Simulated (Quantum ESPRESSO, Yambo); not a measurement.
# TlCl (Pm-3m): Bethe-Salpeter spectra with Yambo, part 2 of 3

Aim: the absorption spectrum of TlCl (Pm-3m) with electron-hole interaction, and what each part of the kernel does.

Quantum ESPRESSO 7.5 and Yambo 5.3.0; PBE and many-body steps on it, plane waves. Known limits of the many-body steps: not at the basis limit; exchange with frozen shells missing; no spin-orbit coupling; coarse k mesh; bindings not settled in the k mesh.

So far. Step 4 (Screening and self-energy, 4×4×4 mesh, 137 bands …): The gap on the mesh goes from 2.08 eV to 3.28 eV, a correction of +1.19 eV. Step 5 (Excitons): The lowest state lies at 2.870 eV, 0.406 eV under the direct gap.

The database entry behind the starting cell differs from later determinations by our own check (0.1 to 0.3 % short, probably kX units), so it need not match the best structure at ambient conditions.

### 6. Levels from G0W0

This step: Bethe-Salpeter equation on PBE with G0W0 levels, plane waves, norm-conserving pseudopotentials.

The input, bse4.in:

```
optics
bss
bse
em1s
dipoles
rim_cut
RandQpts= 1000000
RandGvec= 1 RL
Chimod= "HARTREE"
BSKmod= "SEX"
BSEmod= "resonant"
BSSmod= "d"
BSENGexx= 30 Ry
BSENGBlk= 6 Ry
% BSEQptR
 1 | 1 |
%
% BSEBands
 7 | 16 |
%
% BEnRange
 0 | 7 | eV
%
% BDmRange
 0.1 | 0.1 | eV
%
BEnSteps= 141
% BLongDir
 1 | 0 | 0 |
%
% BndsRnXs
 1 | 69 |
%
NGsBlkXs= 6 Ry
% LongDrXs
 1 | 1 | 1 |
%
KfnQPdb= "E < ./gw1/ndb.QP"
WRbsWF
```

Started as:

```console
$ OMP_NUM_THREADS=1 mpirun -n 4 yambo -F bse4.in -J bse4,bse3_W -C bse4 > bse4.log
```

Log:

```text
 Yambo, version 5.3.0

 [02] CORE Variables Setup
 =========================

  [... cell, symmetries and grids as in the set-up ...]

  [02.05] Energies & Occupations
  ==============================

  [X] === General ===
  [X] Electronic Temperature                        :  0.000000  0.000000 [eV K]
  [X] Bosonic    Temperature                        :  0.000000  0.000000 [eV K]
  [X] Finite Temperature mode                       : no
  [X] El. density                                   :  0.35487E+24 [cm-3]
  [X] Fermi Level                                   :  5.404908 [eV]

  [X] === Gaps and Widths ===
  [X] Conduction Band Min                           :  2.082771 [eV]
  [X] Valence Band Max                              :  0.000000 [eV]
  [X] Filled Bands                                  :  10
  [X] Empty Bands                                   :   11  137
  [X] Direct Gap                                    :  2.082771 [eV]
  [X] Direct Gap localized at k                     :  3
  [X] Indirect Gap                                  :  2.082771 [eV]
  [X] Indirect Gap between kpts                     :  3  3
  [X] Last valence band width                       :  2.013148 [eV]
  [X] 1st conduction band width                     :  5.720034 [eV]

 [03] Transferred momenta grid and indexing
 ==========================================

 IBZ Q-points                                      :  10
 BZ  Q-points                                      :   64

 K/Q-points units:
 rlu = crystal or reduced units; cc = cartesian coordinates; iku = interal k-units

 Q [ 1]         [rlu]:  0.000000  0.000000  0.000000
 Q [ 2]         [rlu]:  0.000000  0.000000  0.250000
 Q [ 3]         [rlu]:  0.000000  0.000000 -0.500000
[...]
[K+QP] Fermi Level                                : -1.124286 [eV]

  [K+QP] === Gaps and Widths ===
  [K+QP] Conduction Band Min                        :  3.277204 [eV]
  [K+QP] Valence Band Max                           :  0.000000 [eV]
  [K+QP] Filled Bands                               :  10
  [K+QP] Empty Bands                                :   11  137
  [K+QP] Direct Gap                                 :  3.277204 [eV]
  [K+QP] Direct Gap localized at k                  :  3
  [K+QP] Indirect Gap                               :  3.277204 [eV]
  [K+QP] Indirect Gap between kpts                  :  3  3
  [K+QP] Last valence band width                    :  1.978317 [eV]
  [K+QP] 1st conduction band width                  :  6.232545 [eV]

  [coarse-grid] Minimum Bare Gap        [ev]:  2.082771
  [coarse-grid] Minimum Gap Correction  [ev]:  1.194434

  Eqp @ K [ 1]
  -14.27563 -10.42828 -10.42828 -10.18282 -10.18282 -10.18282  -5.05612  -1.56490
   -1.56486  -1.56502   9.50975   9.50975   9.33514   9.33515   9.33518  13.99003
   15.39509  15.39509  15.39509  18.24428  18.24428  18.24428  18.32126  18.32126
  Eqp @ K [ 2]
[...]
Eqp @ K [ 3]
[...]
Eqp @ K [ 8]
[...]
Eqp @ K [ 9]
[...]
-1.97841  -1.97832   3.75868   3.75871   3.75870  14.55116  14.55061  14.55105
   18.17443  18.17443  18.88903  19.03339  19.03339  19.03339  23.91643  23.91643

 [06] Dipoles
 ============

  [06.01] Setup: observables and procedures
  =========================================

  [WARNING] [r,Vnl^pseudo] included in position and velocity dipoles.

  [WARNING] In case H contains other non local terms, these are neglected

 [07] Static Dielectric Matrix
 =============================

    [08.01.05.02] Main kernel loop
    ==============================

    [08.01.05.03] Wave-Function Phases
    ==================================

    [BSE] WF phases found       :  41.89583 [o/o]

   [08.01.06] BSE solver(s) @q1
   ============================

   [08.01.07] Diago Solver @q1
   ===========================

 [11] Game Over & Game summary
```

This step gave:

```
transitions in the window                                      : 1536
direct gap of the transition levels                            : 3.277 eV
lowest state                                                   : 2.871 eV
first strong exciton (over a fiftieth of the strongest listed) : 2.871 eV
binding of the lowest state below the direct gap               : 0.4058 eV
Coulomb term of one mesh cell                                  : 0.4835 eV
```

The binding is 0.84 times the screened Coulomb term of one mesh cell (0.48 eV), so it is not shown settled.

The lowest state lies at 2.871 eV, 0.406 eV under the direct gap.

### 7. Triplet (no exchange term)

This step: Bethe-Salpeter equation on PBE with a scissors shift, plane waves, norm-conserving pseudopotentials.

bse5.in, as its differences from bse4.in of step 6:

```diff
@@ -12,3 +12,3 @@
 BSSmod= "d"
-BSENGexx= 30 Ry
+BSENGexx= 1 RL
 BSENGBlk= 6 Ry
@@ -37,3 +37,5 @@
 %
-KfnQPdb= "E < ./gw1/ndb.QP"
+% KfnQP_E
+ 1.194 | 1.0 | 1.0 |
+%
 WRbsWF
```

Started as:

```console
$ OMP_NUM_THREADS=1 mpirun -n 4 yambo -F bse5.in -J bse5,bse3_W -C bse5 > bse5.log
```

Log:

```text
 Yambo, version 5.3.0

 [02] CORE Variables Setup
 =========================

  [... cell, symmetries and grids as in the set-up ...]

  [02.05] Energies & Occupations
  ==============================

  [X] === General ===
  [X] Electronic Temperature                        :  0.000000  0.000000 [eV K]
  [X] Bosonic    Temperature                        :  0.000000  0.000000 [eV K]
  [X] Finite Temperature mode                       : no
  [X] El. density                                   :  0.35487E+24 [cm-3]
  [X] Fermi Level                                   :  5.404908 [eV]

  [X] === Gaps and Widths ===
  [X] Conduction Band Min                           :  2.082771 [eV]
  [X] Valence Band Max                              :  0.000000 [eV]
  [X] Filled Bands                                  :  10
  [X] Empty Bands                                   :   11  137
  [X] Direct Gap                                    :  2.082771 [eV]
  [X] Direct Gap localized at k                     :  3
  [X] Indirect Gap                                  :  2.082771 [eV]
  [X] Indirect Gap between kpts                     :  3  3
  [X] Last valence band width                       :  2.013148 [eV]
  [X] 1st conduction band width                     :  5.720034 [eV]

 [03] Transferred momenta grid and indexing
 ==========================================

 IBZ Q-points                                      :  10
 BZ  Q-points                                      :   64

 K/Q-points units:
 rlu = crystal or reduced units; cc = cartesian coordinates; iku = interal k-units

 Q [ 1]         [rlu]:  0.000000  0.000000  0.000000
 Q [ 2]         [rlu]:  0.000000  0.000000  0.250000
 Q [ 3]         [rlu]:  0.000000  0.000000 -0.500000
[...]
[K+QP] Fermi Level                                :  0.000000 [eV]

  [K+QP] === Gaps and Widths ===
  [K+QP] Conduction Band Min                        :  3.276771 [eV]
  [K+QP] Valence Band Max                           :  0.000000 [eV]
  [K+QP] Filled Bands                               :  10
  [K+QP] Empty Bands                                :   11  137
  [K+QP] Direct Gap                                 :  3.276771 [eV]
  [K+QP] Direct Gap localized at k                  :  3
  [K+QP] Indirect Gap                               :  3.276771 [eV]
  [K+QP] Indirect Gap between kpts                  :  3  3
  [K+QP] Last valence band width                    :  2.013148 [eV]
  [K+QP] 1st conduction band width                  :  5.720034 [eV]

  [coarse-grid] Minimum Bare Gap        [ev]:  2.082771
  [coarse-grid] Minimum Gap Correction  [ev]:  1.194000

  Eqp @ K [ 1]
  -13.77840  -9.93106  -9.93106  -9.68559  -9.68559  -9.68559  -4.55890  -1.52270
   -1.52270  -1.52270   8.99680   8.99680   9.01226   9.01226   9.01226  13.70541
   15.11047  15.11047  15.11047  17.95966  17.95966  17.95966  18.03664  18.03664
  Eqp @ K [ 2]
[...]
Eqp @ K [ 3]
[...]
Eqp @ K [ 8]
[...]
Eqp @ K [ 9]
[...]
-2.01315  -2.01315   3.73552   3.73552   3.73552  14.03568  14.03568  14.03568
   17.65906  17.65906  18.37366  18.51802  18.51802  18.51802  23.40107  23.40107

 [06] Dipoles
 ============

  [06.01] Setup: observables and procedures
  =========================================

  [WARNING] [r,Vnl^pseudo] included in position and velocity dipoles.

  [WARNING] In case H contains other non local terms, these are neglected

 [07] Static Dielectric Matrix
 =============================

    [08.01.05.02] Main kernel loop
    ==============================

    [08.01.05.03] Wave-Function Phases
    ==================================

    [BSE] WF phases found       :  41.89583 [o/o]

   [08.01.06] BSE solver(s) @q1
   ============================

   [08.01.07] Diago Solver @q1
   ===========================

 [11] Game Over & Game summary
```

The lowest triplet lies at 2.837 eV; without spin-orbit coupling triplets are dark, so no spectrum is read.

### 8. Beyond Tamm-Dancoff

bse6.in, as its differences from bse5.in of step 7:

```diff
@@ -10,5 +10,5 @@
 BSKmod= "SEX"
-BSEmod= "resonant"
+BSEmod= "coupling"
 BSSmod= "d"
-BSENGexx= 1 RL
+BSENGexx= 30 Ry
 BSENGBlk= 6 Ry
```

Started as:

```console
$ OMP_NUM_THREADS=1 mpirun -n 4 yambo -F bse6.in -J bse6,bse3_W -C bse6 > bse6.log
```

Log:

```text
 Yambo, version 5.3.0

 [02] CORE Variables Setup
 =========================

  [... cell, symmetries and grids as in the set-up ...]

  [02.05] Energies & Occupations
  ==============================

  [X] === General ===
  [X] Electronic Temperature                        :  0.000000  0.000000 [eV K]
  [X] Bosonic    Temperature                        :  0.000000  0.000000 [eV K]
  [X] Finite Temperature mode                       : no
  [X] El. density                                   :  0.35487E+24 [cm-3]
[...]
=========================================

  [WARNING] [r,Vnl^pseudo] included in position and velocity dipoles.

  [WARNING] In case H contains other non local terms, these are neglected

 [07] Static Dielectric Matrix
 =============================

    [08.01.05.02] Main kernel loop
    ==============================

    [08.01.05.03] Wave-Function Phases
    ==================================

    [BSE] WF phases found       :  41.89583 [o/o]

   [08.01.06] BSE solver(s) @q1
   ============================

   [08.01.07] Diago Solver @q1
   ===========================

   [WARNING] Parallel non-herm diag not yet implemented. Switching to LK

 [11] Game Over & Game summary
```

Numbers from this step:

* transitions in the window: 1536
* direct gap of the transition levels: 3.277 eV
* lowest state: 2.866 eV
* first strong exciton (over a fiftieth of the strongest listed): 2.866 eV
* binding of the lowest state below the direct gap: 0.4103 eV
* Coulomb term of one mesh cell: 0.4835 eV

The binding is 0.85 times the screened Coulomb term of one mesh cell (0.48 eV), so it is not shown settled.

The lowest state lies at 2.866 eV, 0.410 eV under the direct gap.

The ε₂ has structure finer than the step of the table below, so its rows give means over 0.25 eV, whole bins alone (the curve runs from 0 to 7 eV). Peaks (eV: height): BSE 2.850: 9.32, 3.900: 10.5, 5.100: 31.7, 5.950: 14.7; no electron-hole interaction 3.300: 7.08, 4.350: 6.42, 5.800: 21.2, 6.500: 22.7.

Field along x; broadening 0.1 eV; transition window only. Limits: finite bands, cutoff and mesh; exchange with frozen shells missing; no spin-orbit coupling; coarse k mesh; exciton not shown settled in the k mesh. Table of ε₂ by photon energy; means over each step:

| photon energy (eV) | BSE | no electron-hole interaction |
| --- | --- | --- |
| 0.25 | 0.0104 | 0.00620 |
| 0.50 | 0.0213 | 0.0126 |
| 0.75 | 0.0336 | 0.0196 |
| 1.00 | 0.0481 | 0.0275 |
| 1.25 | 0.0665 | 0.0367 |
| 1.50 | 0.0917 | 0.0481 |
| 1.75 | 0.130 | 0.0632 |
| 2.00 | 0.196 | 0.0847 |
| 2.25 | 0.343 | 0.119 |
| 2.50 | 0.856 | 0.184 |
| 2.75 | 4.85 | 0.347 |
| 3.00 | 4.43 | 1.13 |
| 3.25 | 1.05 | 5.17 |
| 3.50 | 1.04 | 1.76 |
| 3.75 | 3.92 | 0.623 |
| 4.00 | 6.83 | 0.781 |
| 4.25 | 1.67 | 3.40 |
| 4.50 | 1.43 | 3.20 |
| 4.75 | 3.01 | 0.868 |
| 5.00 | 16.4 | 0.789 |
| 5.25 | 20.1 | 1.30 |
| 5.50 | 7.60 | 4.23 |
| 5.75 | 6.71 | 16.8 |
| 6.00 | 11.9 | 7.92 |
| 6.25 | 4.42 | 7.52 |
| 6.50 | 2.83 | 17.8 |
| 6.75 | 2.77 | 9.38 |

### 9. Finite momentum (q 2)

The input, bse7.in:

```
optics
bss
bse
em1s
dipoles
rim_cut
RandQpts= 1000000
RandGvec= 1 RL
Chimod= "HARTREE"
BSKmod= "SEX"
BSEmod= "resonant"
BSSmod= "d"
BSENGexx= 30 Ry
BSENGBlk= 6 Ry
% BSEQptR
 2 | 2 |
%
% BSEBands
 8 | 16 |
%
% BEnRange
 0 | 6 | eV
%
% BDmRange
 0.1 | 0.1 | eV
%
BEnSteps= 121
% BLongDir
 1 | 0 | 0 |
%
% BndsRnXs
 1 | 69 |
%
NGsBlkXs= 6 Ry
% LongDrXs
 1 | 1 | 1 |
%
% KfnQP_E
 1.194 | 1.0 | 1.0 |
%
WRbsWF
```

Started as:

```console
$ OMP_NUM_THREADS=1 mpirun -n 4 yambo -F bse7.in -J bse7,bse3_W -C bse7 > bse7.log
```

Log:

```text
 Yambo, version 5.3.0

 [02] CORE Variables Setup
 =========================

  [... cell, symmetries and grids as in the set-up ...]

  [02.05] Energies & Occupations
  ==============================

  [X] === General ===
  [X] Electronic Temperature                        :  0.000000  0.000000 [eV K]
  [X] Bosonic    Temperature                        :  0.000000  0.000000 [eV K]
  [X] Finite Temperature mode                       : no
  [X] El. density                                   :  0.35487E+24 [cm-3]
[...]
[06] Dipoles
 ============

  [06.01] Setup: observables and procedures
  =========================================

  [WARNING] [r,Vnl^pseudo] included in position and velocity dipoles.

  [WARNING] In case H contains other non local terms, these are neglected

 [07] Static Dielectric Matrix
 =============================

    [08.01.05.02] Main kernel loop
    ==============================

    [08.01.05.03] Wave-Function Phases
    ==================================

    [BSE] WF phases found       :  39.74537 [o/o]

   [08.01.06] BSE solver(s) @q2
   ============================

   [08.01.07] Diago Solver @q2
   ===========================

 [11] Game Over & Game summary
```

This step gave:

* transitions in the window: 1152
* lowest state: 3.867 eV
* first strong exciton (over a fiftieth of the strongest listed): 3.877 eV

The lowest state lies at 3.867 eV.

### 10. Finite momentum (q 3)

bse8.in, as its differences from bse7.in of step 9:

```diff
@@ -15,3 +15,3 @@
 % BSEQptR
- 2 | 2 |
+ 3 | 3 |
 %
```

Started as:

```console
$ OMP_NUM_THREADS=1 mpirun -n 4 yambo -F bse8.in -J bse8,bse3_W -C bse8 > bse8.log
```

Log:

```text
 Yambo, version 5.3.0

 [02] CORE Variables Setup
 =========================

  [... cell, symmetries and grids as in the set-up ...]

  [02.05] Energies & Occupations
  ==============================

  [X] === General ===
  [X] Electronic Temperature                        :  0.000000  0.000000 [eV K]
  [X] Bosonic    Temperature                        :  0.000000  0.000000 [eV K]
  [X] Finite Temperature mode                       : no
  [X] El. density                                   :  0.35487E+24 [cm-3]
[...]
[06] Dipoles
 ============

  [06.01] Setup: observables and procedures
  =========================================

  [WARNING] [r,Vnl^pseudo] included in position and velocity dipoles.

  [WARNING] In case H contains other non local terms, these are neglected

 [07] Static Dielectric Matrix
 =============================

    [08.01.05.02] Main kernel loop
    ==============================

    [08.01.05.03] Wave-Function Phases
    ==================================

    [BSE] WF phases found       :  39.74537 [o/o]

   [08.01.06] BSE solver(s) @q3
   ============================

   [08.01.07] Diago Solver @q3
   ===========================

 [11] Game Over & Game summary
```

This step gave:

```yaml
transitions_in_the_window: 1152
lowest_state: 3.894 eV
first_strong_exciton_over_a_fiftieth_of_the_strongest_listed: 4.381 eV
```

The lowest state lies at 3.894 eV.

The ε₂ has structure finer than the step of the table below, so its rows give means over 0.25 eV, whole bins alone (the curve runs from 0 to 6 eV). Peaks (eV: height): BSE 5.000: 5.51, 5.300: 4.95; no electron-hole interaction 5.400: 2.01, 5.850: 3.14.

Longitudinal response along q; broadening 0.1 eV; transition window only; momentum transfer q number 3. Limits: finite bands, cutoff and mesh; exchange with frozen shells missing; no spin-orbit coupling; coarse k mesh; exciton not shown settled in the k mesh. The ε₂ by photon energy; means over each step:

| photon energy (eV) | BSE | no electron-hole interaction |
| --- | --- | --- |
| 0.25 | 0.0124 | 0.00957 |
| 0.50 | 0.0135 | 0.0103 |
| 0.75 | 0.0147 | 0.0111 |
| 1.00 | 0.0162 | 0.0120 |
| 1.25 | 0.0179 | 0.0131 |
| 1.50 | 0.0199 | 0.0143 |
| 1.75 | 0.0223 | 0.0157 |
| 2.00 | 0.0252 | 0.0173 |
| 2.25 | 0.0288 | 0.0193 |
| 2.50 | 0.0333 | 0.0216 |
| 2.75 | 0.0390 | 0.0243 |
| 3.00 | 0.0466 | 0.0277 |
| 3.25 | 0.0569 | 0.0320 |
| 3.50 | 0.0718 | 0.0375 |
| 3.75 | 0.0950 | 0.0448 |
| 4.00 | 0.137 | 0.0549 |
| 4.25 | 0.259 | 0.0698 |
| 4.50 | 0.423 | 0.0942 |
| 4.75 | 1.05 | 0.145 |
| 5.00 | 4.23 | 0.248 |
| 5.25 | 4.32 | 0.849 |
| 5.50 | 3.72 | 1.69 |
| 5.75 | 2.79 | 2.66 |

### 11. RPA with local fields (no direct term)

The input, bse9.in:

```
optics
bss
bse
em1s
dipoles
rim_cut
RandQpts= 1000000
RandGvec= 1 RL
Chimod= "HARTREE"
BSKmod= "HARTREE"
BSEmod= "resonant"
BSSmod= "h"
BSENGexx= 30 Ry
BSENGBlk= 6 Ry
% BSEQptR
 1 | 1 |
%
% BSEBands
 7 | 16 |
%
% BEnRange
 0 | 8 | eV
%
% BDmRange
 0.1 | 0.1 | eV
%
BEnSteps= 161
% BLongDir
 1 | 0 | 0 |
%
% BndsRnXs
 1 | 69 |
%
NGsBlkXs= 6 Ry
% LongDrXs
 1 | 1 | 1 |
%
% KfnQP_E
 1.194 | 1.0 | 1.0 |
%
BSHayTrs= -0.02
```

Started as:

```console
$ OMP_NUM_THREADS=1 mpirun -n 4 yambo -F bse9.in -J bse9,bse3_W -C bse9 > bse9.log
```

Log:

```text
 Yambo, version 5.3.0

 [02] CORE Variables Setup
 =========================

  [... cell, symmetries and grids as in the set-up ...]

  [02.05] Energies & Occupations
  ==============================

  [X] === General ===
  [X] Electronic Temperature                        :  0.000000  0.000000 [eV K]
  [X] Bosonic    Temperature                        :  0.000000  0.000000 [eV K]
  [X] Finite Temperature mode                       : no
  [X] El. density                                   :  0.35487E+24 [cm-3]
[...]
=========================================================================

  Accuracy (requested)      : -0.020000 [o/o]

  [WARNING] [EPS_extend] Possible inaccuracy in the EPS prolungation

  [WARNING] [EPS_extend] Possible inaccuracy in the EPS prolungation

  [WARNING] [EPS_extend] Possible inaccuracy in the EPS prolungation

  [WARNING] [EPS_extend] Possible inaccuracy in the EPS prolungation

  [WARNING] [EPS_extend] Possible inaccuracy in the EPS prolungation

  [WARNING] [EPS_extend] Possible inaccuracy in the EPS prolungation

  [WARNING] [EPS_extend] Possible inaccuracy in the EPS prolungation
  Iterations                :   73

 [11] Game Over & Game summary
```

This step gave:

```yaml
transitions_in_the_window: 1536
direct_gap_of_the_transition_levels: 3.277 eV
```

The ε₂ has structure finer than the step of the table below, so its rows give means over 0.2 eV, whole bins alone (the curve runs from 0 to 8 eV). Peaks (eV: height): BSE 3.30: 6.92, 4.40: 6.25, 5.80: 16.9, 6.55: 18.3, 7.85: 9.38; no electron-hole interaction 3.30: 7.09, 4.35: 6.43, 5.80: 21.2, 6.50: 22.7, 7.75: 10.0.

Field along x; broadening 0.1 eV; transition window only. Limits: finite bands, cutoff and mesh; exchange with frozen shells missing; no spin-orbit coupling; coarse k mesh. ε₂ against photon energy; means over each step:

| photon energy (eV) | BSE | no electron-hole interaction |
| --- | --- | --- |
| 0.2 | 0.0318 | 0.0354 |
| 0.4 | 0.0345 | 0.0384 |
| 0.6 | 0.0376 | 0.0419 |
| 0.8 | 0.0412 | 0.0460 |
| 1.0 | 0.0456 | 0.0509 |
| 1.2 | 0.0508 | 0.0568 |
| 1.4 | 0.0574 | 0.0640 |
| 1.6 | 0.0656 | 0.0733 |
| 1.8 | 0.0765 | 0.0855 |
| 2.0 | 0.0916 | 0.102 |
| 2.2 | 0.114 | 0.127 |
| 2.4 | 0.149 | 0.167 |
| 2.6 | 0.215 | 0.242 |
| 2.8 | 0.368 | 0.417 |
| 3.0 | 0.903 | 1.06 |
| 3.2 | 4.13 | 4.78 |
| 3.4 | 3.69 | 3.56 |
| 3.6 | 0.911 | 0.921 |
| 3.8 | 0.561 | 0.597 |
| 4.0 | 0.703 | 0.765 |
| 4.2 | 2.03 | 2.26 |
| 4.4 | 5.04 | 5.07 |
| 4.6 | 1.52 | 1.51 |
| 4.8 | 0.703 | 0.788 |
| 5.0 | 0.639 | 0.790 |
| 5.2 | 0.834 | 1.12 |
| 5.4 | 1.51 | 2.24 |
| 5.6 | 4.86 | 8.28 |
| 5.8 | 14.2 | 18.3 |
| 6.0 | 6.94 | 7.39 |
| 6.2 | 5.17 | 6.66 |
| 6.4 | 9.03 | 14.0 |
| 6.6 | 15.4 | 16.2 |
| 6.8 | 9.18 | 8.17 |
| 7.0 | 6.37 | 5.57 |
| 7.2 | 4.80 | 4.71 |
| 7.4 | 2.98 | 3.68 |
| 7.6 | 3.60 | 6.97 |
| 7.8 | 7.32 | 8.01 |

(Part 2 of 3 ends here.)

[Paths, hosts, dates, memory and timing lines, banners, echoed tables and standing remarks are left out of the program output.]

[Logs are printed without paths, hosts, clocks, repeated set-up lines and the standing remarks that a program may print on its own settings, such as how far it seeks lower states.]

[Runs of the session that timed out or met a known fault of the program may be left out.]

[Hosts, paths, dates, database ids (printed as entryN), source tags and the programs' standing remarks are cut or masked in the printed files.]
